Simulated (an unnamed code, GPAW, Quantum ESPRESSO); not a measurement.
# Monolayer SrPb2N2: surface electronic structure, part 5 of 7

Aim: the bands that angle-resolved photoemission would see on monolayer SrPb2N2, and the vacuum level. Spin–orbit coupling is left out of the bands unless a step names it.

unnamed code, Quantum ESPRESSO 7.5 and GPAW 26.7.0; DFT, LDA, plane-wave PAW, default files, scalar-relativistic (the session's first sound run).

So far. Step 2 (The crystal that the slab is cut from): At this lattice the functional leaves a pressure of -4.4 GPa, which narrows the bands against the functional's own equilibrium. Step 4 (Bands by layer): The largest force component on a free atom is 0.123 eV/Å. The relaxation held a dispersion term that this run leaves out, so the two needn't agree; the term doesn't enter the levels.

## (7) Projected DOS and spectra

Level of this step: DFT, LDA, plane waves, ultrasoft GBRV pseudopotentials, scalar-relativistic (Quantum ESPRESSO).

projwfc.x splits the states by atom and shell, which the spectra need, since each shell has its own cross section.

Input file projwfc.in:

```
&projwfc
  prefix = 'pes'
  outdir = './tmp'
  filpdos = 'pes'
  ngauss = 0
  degauss = 0.00882
  DeltaE = 0.05
  Emin = -27.0
  Emax = 15.0
/
```

Started as:

```console
> OMP_NUM_THREADS=1 mpirun -n 4 projwfc.x -in projwfc.in > projwfc.out
```

The program printed:

```text
[banner, memory and clock lines left out]
Program PROJWFC v.7.5 starts

          URL

     ./tmp/pes.save/

     IMPORTANT: XC functional enforced from input :
     Exchange-correlation= PZ
                           (   1   1   0   0   0   0   0)
     Any further DFT definition will be discarded
     Please, verify this is what you really want

     Check: negative core charge=   -0.000006

     negative rho (up, down):  1.032E-01 0.000E+00

     Gaussian broadening (read from input): ngauss,degauss=   0    0.008820

     Calling projwave ....
     one sub-group per band group will be used

     linear algebra parallelized on   4 procs

  Problem Sizes
  natomwfc =           39
  nx       =           20
  nbnd     =           32
  nkstot   =           19
  npwx     =         1598
  nkb      =           70

     Atomic states used for projection
     (read from pseudopotential files):

     state #   1: atom   1 (Pb ), wfc  1 (l=2 m= 1)
     state #   2: atom   1 (Pb ), wfc  1 (l=2 m= 2)
     state #   3: atom   1 (Pb ), wfc  1 (l=2 m= 3)
     state #   4: atom   1 (Pb ), wfc  1 (l=2 m= 4)
     state #   5: atom   1 (Pb ), wfc  1 (l=2 m= 5)
     state #   6: atom   1 (Pb ), wfc  2 (l=0 m= 1)
     state #   7: atom   1 (Pb ), wfc  3 (l=1 m= 1)
     state #   8: atom   1 (Pb ), wfc  3 (l=1 m= 2)
     state #   9: atom   1 (Pb ), wfc  3 (l=1 m= 3)
     state #  10: atom   2 (N  ), wfc  1 (l=0 m= 1)
     state #  11: atom   2 (N  ), wfc  2 (l=1 m= 1)
     state #  12: atom   2 (N  ), wfc  2 (l=1 m= 2)
     state #  13: atom   2 (N  ), wfc  2 (l=1 m= 3)
     state #  14: atom   3 (Sr ), wfc  1 (l=0 m= 1)
     state #  15: atom   3 (Sr ), wfc  2 (l=1 m= 1)
     state #  16: atom   3 (Sr ), wfc  2 (l=1 m= 2)
     state #  17: atom   3 (Sr ), wfc  2 (l=1 m= 3)
     state #  18: atom   3 (Sr ), wfc  3 (l=2 m= 1)
     state #  19: atom   3 (Sr ), wfc  3 (l=2 m= 2)
     state #  20: atom   3 (Sr ), wfc  3 (l=2 m= 3)
     state #  21: atom   3 (Sr ), wfc  3 (l=2 m= 4)
     state #  22: atom   3 (Sr ), wfc  3 (l=2 m= 5)
     state #  23: atom   3 (Sr ), wfc  4 (l=0 m= 1)
     state #  24: atom   3 (Sr ), wfc  5 (l=1 m= 1)
     state #  25: atom   3 (Sr ), wfc  5 (l=1 m= 2)
     state #  26: atom   3 (Sr ), wfc  5 (l=1 m= 3)
     state #  27: atom   4 (N  ), wfc  1 (l=0 m= 1)
     state #  28: atom   4 (N  ), wfc  2 (l=1 m= 1)
     state #  29: atom   4 (N  ), wfc  2 (l=1 m= 2)
     state #  30: atom   4 (N  ), wfc  2 (l=1 m= 3)
     state #  31: atom   5 (Pb ), wfc  1 (l=2 m= 1)
     state #  32: atom   5 (Pb ), wfc  1 (l=2 m= 2)
     state #  33: atom   5 (Pb ), wfc  1 (l=2 m= 3)
     state #  34: atom   5 (Pb ), wfc  1 (l=2 m= 4)
     state #  35: atom   5 (Pb ), wfc  1 (l=2 m= 5)
     state #  36: atom   5 (Pb ), wfc  2 (l=0 m= 1)
     state #  37: atom   5 (Pb ), wfc  3 (l=1 m= 1)
     state #  38: atom   5 (Pb ), wfc  3 (l=1 m= 2)
     state #  39: atom   5 (Pb ), wfc  3 (l=1 m= 3)

 k =   0.0000000000  0.0000000000  0.0000000000
==== e(   1) =   -31.26435 eV ====
     psi = 0.894*[#  14]+0.043*[#  18]+0.036*[#  23]+0.008*[#   7]+0.008*[#  37]
          +0.003*[#  11]+0.003*[#  28]
    |psi|^2 = 1.000
==== e(   2) =   -14.50733 eV ====
     psi = 0.629*[#  15]+0.145*[#  24]+0.077*[#  10]+0.077*[#  27]+0.021*[#   7]
          +0.021*[#  37]+0.014*[#   6]+0.014*[#  36]
    |psi|^2 = 1.000
==== e(   3) =   -14.10861 eV ====
     psi = 0.484*[#   1]+0.484*[#  31]+0.005*[#   6]+0.005*[#  36]+0.004*[#  10]
          +0.004*[#  27]+0.004*[#  18]+0.003*[#  11]+0.003*[#  28]+0.002*[#  23]

    |psi|^2 = 1.000
==== e(   4) =   -14.10725 eV ====
     psi = 0.488*[#   1]+0.488*[#  31]+0.006*[#  24]+0.004*[#  11]+0.004*[#  28]
          +0.003*[#  15]+0.003*[#   6]+0.003*[#  36]+0.001*[#  10]+0.001*[#  27]

    |psi|^2 = 1.000
==== e(   5) =   -14.10188 eV ====
     psi = 0.245*[#   4]+0.245*[#   5]+0.245*[#  34]+0.245*[#  35]+0.002*[#   2]
          +0.002*[#   3]+0.002*[#  32]+0.002*[#  33]+0.002*[#  12]+0.002*[#  13]
          +0.002*[#  29]+0.002*[#  30]+0.001*[#  16]+0.001*[#  17]
    |psi|^2 = 1.000
==== e(   6) =   -14.10188 eV ====
     psi = 0.245*[#   4]+0.245*[#   5]+0.245*[#  34]+0.245*[#  35]+0.002*[#   2]
          +0.002*[#   3]+0.002*[#  32]+0.002*[#  33]+0.002*[#  12]+0.002*[#  13]
          +0.002*[#  29]+0.002*[#  30]+0.001*[#  16]+0.001*[#  17]
    |psi|^2 = 1.000
==== e(   7) =   -14.09932 eV ====
     psi = 0.245*[#   4]+0.245*[#   5]+0.245*[#  34]+0.245*[#  35]+0.003*[#   2]
          +0.003*[#   3]+0.003*[#  32]+0.003*[#  33]+0.002*[#  12]+0.002*[#  13]
          +0.002*[#  29]+0.002*[#  30]
    |psi|^2 = 1.000
==== e(   8) =   -14.09932 eV ====
     psi = 0.245*[#   4]+0.245*[#   5]+0.245*[#  34]+0.245*[#  35]+0.003*[#   2]
          +0.003*[#   3]+0.003*[#  32]+0.003*[#  33]+0.002*[#  12]+0.002*[#  13]
          +0.002*[#  29]+0.002*[#  30]
    |psi|^2 = 1.000
==== e(   9) =   -13.88044 eV ====
     psi = 0.246*[#   2]+0.246*[#   3]+0.246*[#  32]+0.246*[#  33]+0.002*[#   4]
          +0.002*[#   5]+0.002*[#  34]+0.002*[#  35]+0.002*[#  16]+0.002*[#  17]

    |psi|^2 = 1.000
==== e(  10) =   -13.88044 eV ====
     psi = 0.246*[#   2]+0.246*[#   3]+0.246*[#  32]+0.246*[#  33]+0.002*[#   4]
          +0.002*[#   5]+0.002*[#  34]+0.002*[#  35]+0.002*[#  16]+0.002*[#  17]

    |psi|^2 = 1.000
==== e(  11) =   -13.87805 eV ====
     psi = 0.246*[#   2]+0.246*[#   3]+0.246*[#  32]+0.246*[#  33]+0.003*[#   4]
          +0.003*[#   5]+0.003*[#  34]+0.003*[#  35]
    |psi|^2 = 1.000
==== e(  12) =   -13.87805 eV ====
     psi = 0.246*[#   2]+0.246*[#   3]+0.246*[#  32]+0.246*[#  33]+0.003*[#   4]
          +0.003*[#   5]+0.003*[#  34]+0.003*[#  35]
    |psi|^2 = 1.000
==== e(  13) =   -12.89807 eV ====
     psi = 0.482*[#  16]+0.482*[#  17]+0.012*[#  25]+0.012*[#  26]+0.001*[#  12]
          +0.001*[#  13]+0.001*[#  29]+0.001*[#  30]
    |psi|^2 = 1.000
==== e(  14) =   -12.89807 eV ====
     psi = 0.482*[#  16]+0.482*[#  17]+0.012*[#  25]+0.012*[#  26]+0.001*[#  12]
          +0.001*[#  13]+0.001*[#  29]+0.001*[#  30]
    |psi|^2 = 1.000
==== e(  15) =   -12.10025 eV ====
     psi = 0.254*[#  23]+0.231*[#  10]+0.231*[#  27]+0.088*[#   6]+0.088*[#  36]
          +0.019*[#   7]+0.019*[#  37]+0.018*[#  18]+0.017*[#  14]+0.011*[#   1]
          +0.011*[#  31]+0.006*[#  11]+0.006*[#  28]
    |psi|^2 = 0.999
==== e(  16) =   -10.76125 eV ====
     psi = 0.325*[#  15]+0.217*[#  24]+0.140*[#  10]+0.140*[#  27]+0.060*[#   6]
          +0.060*[#  36]+0.017*[#  11]+0.017*[#  28]+0.009*[#   1]+0.009*[#  31]
          +0.002*[#   7]+0.002*[#  37]
    |psi|^2 = 0.999
[...]
+0.058*[#   7]+0.058*[#  37]+0.053*[#  11]+0.053*[#  28]+0.018*[#  14]
          +0.003*[#   1]+0.003*[#  31]
[...]
+0.002*[#  18]
[...]
+0.011*[#  36]+0.005*[#  14]+0.002*[#  10]+0.002*[#  27]
[...]
+0.004*[#   6]+0.004*[#  36]+0.004*[#  10]+0.004*[#  27]
[...]
+0.002*[#  37]
[...]
+0.009*[#  29]+0.009*[#  30]
[...]
+0.009*[#  29]+0.009*[#  30]
[...]
k =   0.0000000000  0.0962250449  0.0000000000
[...]
+0.007*[#   7]+0.007*[#  37]+0.003*[#  11]+0.003*[#  28]
[...]
+0.001*[#  38]+0.001*[#  39]
[...]
+0.001*[#  13]+0.001*[#  29]+0.001*[#  30]
[...]
+0.001*[#  29]+0.001*[#  30]
[...]
+0.002*[#  29]+0.002*[#  30]+0.001*[#  16]+0.001*[#  17]
[...]
+0.002*[#  29]+0.002*[#  30]
[...]
+0.002*[#  28]+0.001*[#  16]+0.001*[#  17]
[...]
+0.001*[#  33]+0.001*[#  11]+0.001*[#  28]
[...]
+0.002*[#  10]+0.002*[#  27]+0.002*[#  23]
[...]
+0.004*[#   5]+0.004*[#  34]+0.004*[#  35]
[...]
+0.002*[#  34]+0.002*[#  35]+0.002*[#  10]+0.002*[#  27]
[...]
+0.002*[#  35]
[...]
+0.002*[#  13]+0.002*[#  29]+0.002*[#  30]
[...]
+0.002*[#   9]+0.002*[#  38]+0.002*[#  39]
[...]
+0.002*[#  31]+0.002*[#  16]+0.002*[#  17]
[...]
+0.001*[#   1]+0.001*[#  31]
[...]
+0.001*[#   9]+0.001*[#  38]+0.001*[#  39]
[...]
+0.001*[#  35]
[...]
+0.001*[#  21]+0.001*[#  22]+0.001*[#  34]+0.001*[#  35]
[...]
+0.003*[#  26]+0.003*[#  19]+0.003*[#  20]+0.001*[#  18]
[...]
+0.002*[#  38]+0.002*[#  39]
[...]
+0.001*[#  22]
[...]
+0.002*[#  19]+0.002*[#  20]
[...]
+0.011*[#  29]+0.011*[#  30]
[...]
k =   0.0000000000  0.1924500897  0.0000000000
[...]
+0.002*[#  23]
[...]
+0.003*[#  38]+0.003*[#  39]+0.002*[#  16]+0.002*[#  17]
[...]
+0.001*[#  26]+0.001*[#  37]
[...]
+0.001*[#  18]
[...]
+0.001*[#  11]+0.001*[#  18]+0.001*[#  28]+0.001*[#  36]
[...]
+0.002*[#  29]+0.002*[#  30]+0.002*[#  16]+0.002*[#  17]
[...]
+0.002*[#  35]
[...]
+0.001*[#  31]
[...]
+0.001*[#  32]+0.001*[#  33]+0.001*[#  34]+0.001*[#  35]
[...]
+0.003*[#  15]+0.002*[#  18]+0.001*[#  21]+0.001*[#  22]
[...]
+0.007*[#  37]+0.004*[#  14]+0.002*[#  10]+0.002*[#  27]
[...]
+0.003*[#   7]+0.003*[#  37]+0.003*[#  11]+0.003*[#  28]
[...]
k =   0.0000000000  0.2886751346  0.0000000000
[...]
+0.002*[#  28]
[...]
+0.001*[#  30]
[...]
+0.002*[#  14]
[...]
k =   0.0000000000  0.3849001794  0.0000000000
[...]
k =   0.0000000000  0.4811252243  0.0000000000
[...]
k =   0.0000000000 -0.5773502692  0.0000000000
[...]
k =   0.0833333333  0.1443375673  0.0000000000
[...]
k =   0.0833333333  0.2405626122  0.0000000000
[...]
+0.004*[#   8]+0.004*[#   9]+0.004*[#  38]+0.004*[#  39]
[...]
|psi|^
[... cut ...]
[...]
+0.002*[#  10]+0.002*[#  27]+0.001*[#  18]
[...]
+0.002*[#  23]+0.002*[#  18]+0.001*[#  14]
[...]
+0.002*[#  26]+0.001*[#  10]+0.001*[#  27]
[...]
+0.003*[#  21]+0.003*[#  22]+0.003*[#  18]
[...]
+0.004*[#  10]+0.004*[#  27]+0.004*[#  36]+0.002*[#  14]
[...]
k =   0.1666666667  0.2886751346  0.0000000000
[...]
+0.001*[#  25]+0.001*[#  26]
[...]
+0.002*[#  15]
[...]
+0.001*[#  18]
[...]
+0.001*[#  29]+0.001*[#  30]
[...]
+0.001*[#  12]+0.001*[#  13]+0.001*[#  29]+0.001*[#  30]
[...]
+0.005*[#  16]+0.005*[#  17]+0.002*[#  23]
[...]
+0.001*[#   8]+0.001*[#   9]+0.001*[#  38]+0.001*[#  39]
[...]
+0.001*[#  35]
[...]
+0.004*[#  17]
[...]
+0.001*[#  35]
[...]
+0.002*[#  36]+0.001*[#   1]+0.001*[#  31]
[...]
+0.001*[#   7]+0.001*[#  32]+0.001*[#  33]+0.001*[#  37]
[...]
+0.001*[#  32]+0.001*[#  33]
[...]
+0.003*[#  14]
[...]
+0.003*[#  17]+0.002*[#  15]+0.002*[#  25]+0.002*[#  26]
[...]
+0.001*[#  25]+0.001*[#  26]
[...]
+0.001*[#  24]
[...]
+0.008*[#  15]+0.002*[#  25]+0.002*[#  26]+0.001*[#  24]
[...]
psi = 0.157*[#   7]+0.157*[#  37]+0.056*[#  10]+0.056*[#  27]+0.046*[#  18]
[...]
+0.002*[#  17]+0.002*[#  36]
    |psi|^2 = 0.904
==== e(  29) =     6.38123 eV ====
     psi = 0.242*[#  21]+0.242*[#  22]+0.054*[#   7]+0.054*[#  37]+0.052*[#  19]
[...]
+0.002*[#  17]+0.001*[#  27]
    |psi|^2 = 0.821
==== e(  30) =     6.57121 eV ====
     psi = 0.401*[#  18]+0.053*[#   8]+0.053*[#   9]+0.053*[#  38]+0.053*[#  39]
[...]
+0.005*[#  36]+0.002*[#   7]+0.002*[#  37]
    |psi|^2 = 0.943
==== e(  31) =     7.62681 eV ====
     psi = 0.053*[#  18]+0.020*[#   8]+0.020*[#   9]+0.020*[#  38]+0.020*[#  39]
[...]
+0.001*[#  28]
    |psi|^2 = 0.191
==== e(  32) =     8.07625 eV ====
     psi = 0.116*[#   8]+0.116*[#   9]+0.116*[#  38]+0.116*[#  39]+0.100*[#  18]
[...]
+0.002*[#  10]+0.002*[#  27]
    |psi|^2 = 0.722

 k =   0.1666666667  0.3849001795  0.0000000000
==== e(   1) =   -31.13356 eV ====
     psi = 0.837*[#  14]+0.047*[#  25]+0.047*[#  26]+0.033*[#  23]+0.012*[#  21]
[...]
+0.001*[#  30]+0.001*[#  37]
    |psi|^2 = 1.000
==== e(   2) =   -14.56963 eV ====
     psi = 0.122*[#  16]+0.122*[#  17]+0.077*[#   2]+0.077*[#   3]+0.077*[#  32]
[...]
+0.057*[#  34]+0.057*[#  35]+0.023*[#  15]+0.014*[#  23]+0.010*[#  25]
          +0.010*[#  26]+0.005*[#  21]+0.005*[#  22]+0.004*[#   7]+0.004*[#  37]
          +0.004*[#   8]+0.004*[#   9]+0.004*[#  38]+0.004*[#  39]+0.002*[#  19]
          +0.002*[#  20]+0.002*[#   6]+0.002*[#  36]+0.002*[#  14]
    |psi|^2 = 1.000
==== e(   3) =   -14.46027 eV ====
     psi = 0.108*[#   2]+0.108*[#   3]+0.108*[#  32]+0.108*[#  33]+0.074*[#   4]
          +0.074*[#   5]+0.074*[#  34]+0.074*[#  35]+0.070*[#  15]+0.047*[#  10]
          +0.047*[#  27]+0.020*[#  16]+0.020*[#  17]+0.011*[#  19]+0.011*[#  20]
          +0.003*[#  21]+0.003*[#  22]+0.003*[#   8]+0.003*[#   9]+0.003*[#  38]
          +0.003*[#  39]+0.003*[#   1]+0.003*[#  31]+0.002*[#   7]+0.002*[#  37]
          +0.002*[#  23]+0.001*[#   6]+0.001*[#  36]+0.001*[#  11]+0.001*[#  24]
          +0.001*[#  25]+0.001*[#  26]+0.001*[#  28]
    |psi|^2 = 1.000
==== e(   4) =   -14.13582 eV ====
     psi = 0.153*[#   4]+0.153*[#   5]+0.153*[#  34]+0.153*[#  35]+0.086*[
```

Numbers from this step:

```
gap from the DOS mesh                          : 1.731 eV
share of occupied states in no projected shell : 0.0019 of the occupied states in the window
```

Maxima picked by a test of local sharpness, so broad peaks and shoulders can be missing; peaks within 0.45 eV of a curve's cut are left out. Valence peaks, by row:

| photon energy (eV) | binding energy (eV) | height (% of the maximum within 13 eV) | main shell | its share (%) |
| --- | --- | --- | --- | --- |
| 21.2 | 6.922 | 46.75 | N 2p | 57.83 |
| 21.2 | 2.672 | 64.67 | N 2p | 78.45 |
| 21.2 | 1.522 | 96.29 | N 2p | 85.75 |
| 21.2 | 0.7218 | 100 | N 2p | 80.03 |
| 100 | 15.62 | 1831 | Pb 5d | 97.97 |
| 100 | 11.82 | 77.17 | N 2s | 70.13 |
| 100 | 6.872 | 77.17 | N 2s | 40.93 |
| 100 | 2.672 | 64.9 | N 2p | 86.27 |
| 100 | 1.522 | 100 | N 2p | 91.13 |
| 100 | 0.7218 | 97.94 | N 2p | 90.19 |
| 1487 | 15.62 | 4388 | Pb 5d | 96.21 |
| 1487 | 11.87 | 87.86 | Pb 5d | 50.08 |
| 1487 | 6.872 | 100 | Pb 6s | 64.35 |
| 1487 | 2.722 | 26.23 | Pb 6p | 53.34 |
| 1487 | 1.572 | 28.13 | Pb 6p | 37.19 |
| 1487 | 0.7218 | 37.53 | Pb 6p | 36.56 |
| 2984 | 15.62 | 3940 | Pb 5d | 96.75 |
| 2984 | 11.87 | 66.94 | Pb 5d | 59.35 |
| 2984 | 6.872 | 100 | Pb 6s | 76.51 |
| 2984 | 2.722 | 24.98 | Pb 6p | 66.14 |
| 2984 | 1.572 | 24.56 | Pb 6p | 50.3 |
| 2984 | 0.6718 | 36.21 | Pb 6p | 45.09 |
| 9252 | 15.62 | 1734 | Pb 5d | 96.87 |
| 9252 | 11.87 | 30.91 | Pb 5d | 56.66 |
| 9252 | 6.922 | 100 | Pb 6s | 89.63 |
| 9252 | 2.722 | 20.63 | Pb 6p | 77.05 |
| 9252 | 1.572 | 18.69 | Pb 6p | 63.6 |
| 9252 | 0.6718 | 33.49 | Pb 6s | 47.29 |

Spectra as before, but with a recipe of its own (widths, and in some runs the light), which changes peak heights and what is resolved: Gaussian 0.35 eV, Lorentzian 0.2 eV plus 0 times the binding energy, unpolarised light, analyser at 45°, emission 30° from the normal, Fermi edge at 300 K; some photon energies differ too.

(Continued in part 6 of 7.)

[Logs are printed without paths, hosts, clocks, repeated set-up lines and the standing remarks that a program may print on its own settings, such as how far it seeks lower states.]

[Hosts, paths, dates, database ids (printed as entryN), source tags and the programs' standing remarks are cut or masked in the printed files.]

[Maps of the electrostatic potential energy from the unnamed code leave out the sawtooth potential of an applied field or a dipole correction, so their vacuum need not be flat; work functions include it.]
